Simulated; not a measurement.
# C (Fd-3m): Cu_i (void), q = +2, part 2 of 2

How does the lattice of C (Fd-3m) respond to Cu_i (void) at charge +2, and which states lie at the filling edge? The model is a cell of 128 host atoms with 1 Cu put in.

Plane-wave PAW DFT, PBEsol; relaxation and single points of a defect supercell at fixed charge in a uniform background.

So far: Starting point; Relaxation, PBEsol.

**3. Single point on the relaxed structure**

Level of this step: plane-wave PAW DFT, PBEsol; single point of a charged defect supercell on the structure relaxed with PBEsol; PAW set soft_1.

The relaxed structure is kept and the sampling changed to a 2×2×2 shifted mesh. This run also reports how far each state near the gap is spread, and the spin density at the nuclei.

The sampling is now a 2×2×2 shifted mesh.

qp2_M1.point/input.yaml reads:

```yaml
crystal:
  checkpoint: "../qp2_M1.relax.run"
  host: checkpoint
total_charge: 2
basis:
  ecutwfc: 420
  xc_grid: 2
hamiltonian:
  xc: pbesol
  pseudopotentials: { kind: paw, paw: { folder: soft_1 }, xc_functional: pbe }
kpoints:
  mp_grid: { grid: [2, 2, 2], shift: [0.5, 0.5, 0.5] }
magnetization:
  spin_polarized: true
  initial_magnetization: 1
  spin_locking: { lock_magnetization: hard }
scf:
  occupations: { method: fermi_dirac, width: 0.01 }
  max_iter: 60
output:
  forces: true
  eigenvalues: true
  charged_corrections:
    epsilon: 5.87
    static_epsilon: 5.87
    defect_position: [0.1875, 0.6875, 0.6875]
  eigenstates: { localisation: true }
  populations: true
  efg: {}
checkpoint:
  read: "../qp2_M1.relax.run"
  write: "../qp2_M1.point.run"
  compress: false
  write_wavefunctions: false
  write_every: 100000
```

The run is started by

```sh
$ dft run input.yaml --threads 4 --pin off --max-ram 7536MiB --backend cpu --events-out ev --progress --plain --runs-dir out
```

Numbers of over 12 decimals in the logs are rounded to 6 here.

The program printed:

```text
[...]
crystal.checkpoint: the structure is that of <dir>, a `relax` run, at its step 33: its result, under pbesol at a charge of 2 e; 129 atoms read, 0 with a starting moment; crystal.structure_sha256 for this input is
[...]
Crystal: 129 atoms, lattice volume = 718.100 Å³
Basis set: ecut = 420 eV, 14163 PW (Γ), exchange–correlation on 144×144×144 points (8 copies of the dense FFT grid, shifted against one another)
Bands: 394, of which v1, the nominal top of the filled ones, is band 265 counted from 1 (264 counted from 0)
Symmetry: 1 space group operations
[...]
k-points: 4 of 8 (time reversal used)
[...]
Stability of the state it starts from, as read at its close in the collinear treatment: not read negative (Ritz values of 1 − χ₀K, real part plus size of imaginary part, from 1.1 to 1.5, by its mixing steps under no symmetry); [...]
Starting moments: Σ|m| = 1 μB on 129 of 129 sites; this step starts from the density that it was given
[...]
iter 1 solved again at ethr=5.42e-6 eV; its pass at ethr=3.10e-3 eV (dr2=2.87e-2 eV) is discarded
[...]
SCF iter   8: F=-38175.478785 eV  HF=-38175.478785 eV  |F-HF|=7.03e-9  |Δ(HF+E_count)|=   1.37e-8  Δρ=6.11e-7 (↑4.41e-7 ↓6.11e-7)  dr2=7.29e-9  dr2_m=1.08e-10  M=1.000 μB ∫|m|=1.016 μB  ethr=1.89e-11  ⟨swp⟩=3.0  Hψ=6052  notcnv=0
SCF 1 converged in 8 iterations: F = -38175.478785 eV  dr2 = 7.29e-9
[...]
SCF converged after 8 iterations
[...]
Magnetization: 1.0000 μB (265.0000 up, 264.0000 down)
Absolute magnetization: 1.0158 μB (∫|ρ↑−ρ↓|, with the PAW one-centre terms)
[...]
Per-site moments (μB) at R_I (Å): [(0.0040285, 0.631986), (0.00502671, 0.631352), (0.00459286, 0.633481), [... 126 left out ...]
Free energy (F): -38175.478785 eV
[...]
Internal energy: -38175.477614 eV  (E = F + TS)
E sigma→0 (E₀):  -38175.478199 eV
Entropy (-TS):   -0.001171 eV (-0.009 meV/atom)
Fermi energy:    13.621987 (↑ 15.842480, ↓ 13.453602) eV
[...]
--- Forces (eV/Å), atoms counted from 1 ---
  atom   1  C      0.02082682    -0.06964998     0.12481088
  atom   2  C     -0.03405910     0.08260700    -0.12876405
  [... 21 atoms left out ...]
  atom  24  C     -0.05777131     0.06497875    -0.02781350
  [... 5 atoms left out ...]
  atom  30  C      0.05541349     0.02935412    -0.03408100
  atom  31  C      0.07393175    -0.08275354     0.09660996
  atom  32  C     -0.01931260    -0.01233121    -0.06189306
  [... 21 atoms left out ...]
  atom  54  C      0.01907289     0.08262474    -0.11087662
  atom  55  C      0.01878908    -0.00003501     0.11229417
  atom  56  C     -0.08776421     0.01533066    -0.12367459
  [... 4 atoms left out ...]
  atom  61  C      0.02170153    -0.07796274     0.13252335
  [... 1 atom left out ...]
  atom  63  C      0.03045115    -0.00489486     0.08190021
  [... 65 atoms left out ...]
  atom 129  Cu    -0.02029330     0.08726511    -0.17571705
  max |Σ_I F_I| component: 8.22e-6 eV/Å
--- PAW observables at the nuclei: V_zz in 10²¹ V/m², potentials from the cell's mean, atoms counted from 1 ---
  [... 46 lines on atoms farther from the defect left out ...]
  atom  24  C  V_zz =    -1.364895   η = 0.3225   by run symmetry: allowed
            electrostatic potential = -418.812920 V   contact ρ = 860.208878 e/Å³   contact ρ_s (e/Å³): all electrons -0.000850, valence +0.007816
  [... 10 lines on atoms farther from the defect left out ...]
  atom  30  C  V_zz =    -1.841755   η = 0.2100   by run symmetry: allowed
[...]
atom  31  C  V_zz =    -0.970904   η = 0.4697   by run symmetry: allowed
[...]
atom  32  C  V_zz =    -1.657236   η = 0.0655   by run symmetry: allowed
[...]
atom  54  C  V_zz =    -1.507878   η = 0.3591   by run symmetry: allowed
[...]
atom  55  C  V_zz =    -0.698498   η = 0.2388   by run symmetry: allowed
[...]
atom  56  C  V_zz =    -1.341970   η = 0.3290   by run symmetry: allowed
[...]
atom  61  C  V_zz =    -0.806618   η = 0.2257   by run symmetry: allowed
[...]
atom  63  C  V_zz =    -1.074061   η = 0.6065   by run symmetry: allowed
[...]
atom 129  Cu V_zz =    -1.234340   η = 0.8436   by run symmetry: allowed
[...]
--- Charged-cell corrections in eV (Makov–Payne, q = +2.000 e, ε = 5.870) ---
[...]
E_corr1          = +1.582420  (monopole, q²α_M/2εL)
[...]
--- Band table (eV; the first three rows and the last of 8) ---
[...]
[... further k-points left out ...]
--- Löwdin populations: 129 sites ---
  site symbol       q [e]    m [muB]
     0      C      3.9767     0.0060
     1      C      3.9730     0.0076
  [... 21 atoms left out ...]
    23      C      4.0150     0.0077
  [... 5 atoms left out ...]
    29      C      4.0551     0.0146
    30      C      4.0751     0.0187
    31      C      4.0433     0.0089
  [... 21 atoms left out ...]
    53      C      4.0238     0.0066
    54      C      4.0781     0.0080
    55      C      4.0174     0.0052
  [... 4 atoms left out ...]
    60      C      4.0705     0.0112
  [... 1 atom left out ...]
    62      C      4.0724     0.0268
  [... 65 atoms left out ...]
   128     Cu     17.7954     0.0336
  spilling = 0.003334 (of n_electrons = 529.000000)
```

The job ended after 4.5 min (4 threads of Arm Neoverse V1, shared host; peak memory 5.7 GiB; 17 min of CPU time).

The column dr2 measures how far the density is from self-consistency, as an energy; F and HF (Harris–Foulkes) agree once it is small.

Under PBEsol at a 2×2×2 shifted mesh the largest force component on this structure is 0.19 eV/Å, so it isn't at rest in these settings.

From eigenstates.tsv, first k-point; energies on the run's zero. The participation number counts the atoms that a state is spread over, of 129; bands count from 0.

```tsv
spin	band	energy (eV)	occupation	participation	largest share on	share
down	257	12.395	1.00	83.8	Cu129	0.04
down	258	12.521	1.00	106.5	Cu129	0.04
down	259	12.733	1.00	76.0	Cu129	0.06
down	260	12.952	1.00	21.5	Cu129	0.18
down	261	13.009	1.00	20.5	Cu129	0.19
down	262	13.137	1.00	114.2	Cu129	0.03
down	263	13.598	0.00	126.2	C29	0.01
down	264	13.819	0.00	120.3	Cu129	0.02
down	265	17.916	0.00	32.3	C30	0.10
down	266	17.958	0.00	33.2	C62	0.10
down	267	18.207	0.00	75.6	C63	0.05
up	259	12.707	1.00	76.0	Cu129	0.06
up	260	12.924	1.00	21.9	Cu129	0.18
up	261	12.972	1.00	21.2	Cu129	0.19
up	262	13.126	1.00	117.1	Cu129	0.03
up	263	13.579	1.00	126.2	C124	0.01
up	264	13.790	1.00	121.5	Cu129	0.02
up	265	17.897	0.00	33.3	C30	0.10
up	266	17.937	0.00	33.6	C62	0.09
up	267	18.194	0.00	74.6	C63	0.05
up	268	18.293	0.00	97.8	C55	0.03
up	269	18.351	0.00	102.5	C55	0.03
```

Valence electrons by atom (Löwdin), nearest atoms first, with the excess over far atoms of the same element, which can also hold differences between inequivalent host sites (the log counts sites from 0):

```tsv
atom	distance from the centre (Å)	electrons	excess
Cu129	0.16	17.795	-
C55	1.65	4.078	0.104
C31	1.74	4.075	0.101
C63	1.75	4.072	0.098
C61	1.77	4.071	0.096
C24	1.89	4.015	0.041
C56	1.89	4.017	0.043
C54	1.90	4.024	0.050
```

The largest moments in the atoms' spheres: Cu129 0.04, C63 0.01, C31 0.01, C57 0.01, C62 0.01, C30 0.01 μB.

Isotropic hyperfine couplings from the contact spin densities (Fermi contact term with core polarisation, no dipolar part), the largest:

```tsv
atom	isotope	distance from the centre (Å)	contact spin density (e/Å³)	A (MHz)
Cu129	63Cu	0.16	-0.0843	-14.8
C64	13C	3.17	-0.00815	-1.4
C32	13C	1.92	-0.00760	-1.3
C128	13C	3.16	-0.00653	-1.1
C67	13C	4.62	-0.00558	-0.9
C5	13C	2.97	-0.00525	-0.9
C29	13C	2.99	-0.00516	-0.9
C65	13C	5.82	-0.00496	-0.8
C26	13C	3.99	-0.00494	-0.8
C97	13C	4.62	-0.00488	-0.8
```

From the caveats of place-levels on the PBEsol run of this state at a 2×2×2 shifted mesh, each cut to its opening words:

- charge +2 (1 μB): it parts from the run at its places by a charge that spreads by about 2.6 Å along one vector (1.4 Å or more is wide), by its potential at epsilon 5.87, taken [...]
- charge +2 (1 μB): a band-filling correction moves a carrier to the host's band edge, which changes its energy by -1.147 eV
- charge +2 (1 μB): its moments are held at its close (magnetization.spin_locking), by a field of 0.168 eV a Bohr magneton, and its energy and levels are of the state that this [...]

**4. What came out**

```
charge                                                                 : +2
total moment                                                           : 1.00 μB, locked in the input
energy gained in the first finished relaxation of this state as set up : 16.81 eV, from the start as set up
largest displacement from the places given at the start                : 0.24 Å
neighbours of Cu129                                                    : C 1.70, C 1.71, C 1.72, C 1.81, C 1.83, C 1.84, C 1.87 Å
states at the filling edge                                             : highest filled above lowest empty
largest moment in an atom's sphere                                     : 0.04 μB on Cu129
```

At charge +2 the cell relaxes by 16.81 eV from its start (a figure that depends in part on that start) in its first finished relaxation; after the last one (PBEsol) atoms stand up to 0.24 Å from the places given at the start. place-levels (PBEsol) holds charge +2 at 1 μB, and puts (+2/+1) at -0.01 eV (with band filling) above the valence top, with a gap of 4.02 eV. The energy fell by 16.812 eV from the randomly displaced start; against the sites as typed, C61 ends farthest off, by 0.24 Å, once the mean shift is taken out. Against a neutral run at the same places, place-levels reads the difference in charge as wide (2.61 Å where it is widest against the cell, wide from 1.42 Å); the carrier so read can be that of either run. Under PBEsol at a 2×2×2 shifted mesh, the highest filled level lies above the lowest empty one, over k-points or spin channels, under a smearing of 0.01 eV. Under PBEsol at a 2×2×2 shifted mesh, the place-levels run that reads this state adds a band-filling term of -1.15 eV, which it does where it finds carriers beyond a band edge of the host. Under PBEsol the spin or a carrier reads as spread out; as far as it is, those hyperfine couplings shrink as the cell grows and aren't those of a centre alone. Limits: PBEsol makes the gap too small and tends to spread out bound carriers; force components of up to 0.19 eV/Å remain in a run at the final settings.

[Logs are printed without paths, hosts, clocks, repeated set-up lines and the standing remarks that a program may print on its own settings, such as how far it seeks lower states.]

[Hosts, paths, dates, database ids (printed as entryN), source tags and the programs' standing remarks are cut or masked in the printed files.]

[A defect's name tells the site on which it was built; relaxed atoms can leave that site.]

[For some hosts the program warned that the k-mesh of the response run may be too coarse for force constants and the static dielectric constant; such warnings are not shown here.]
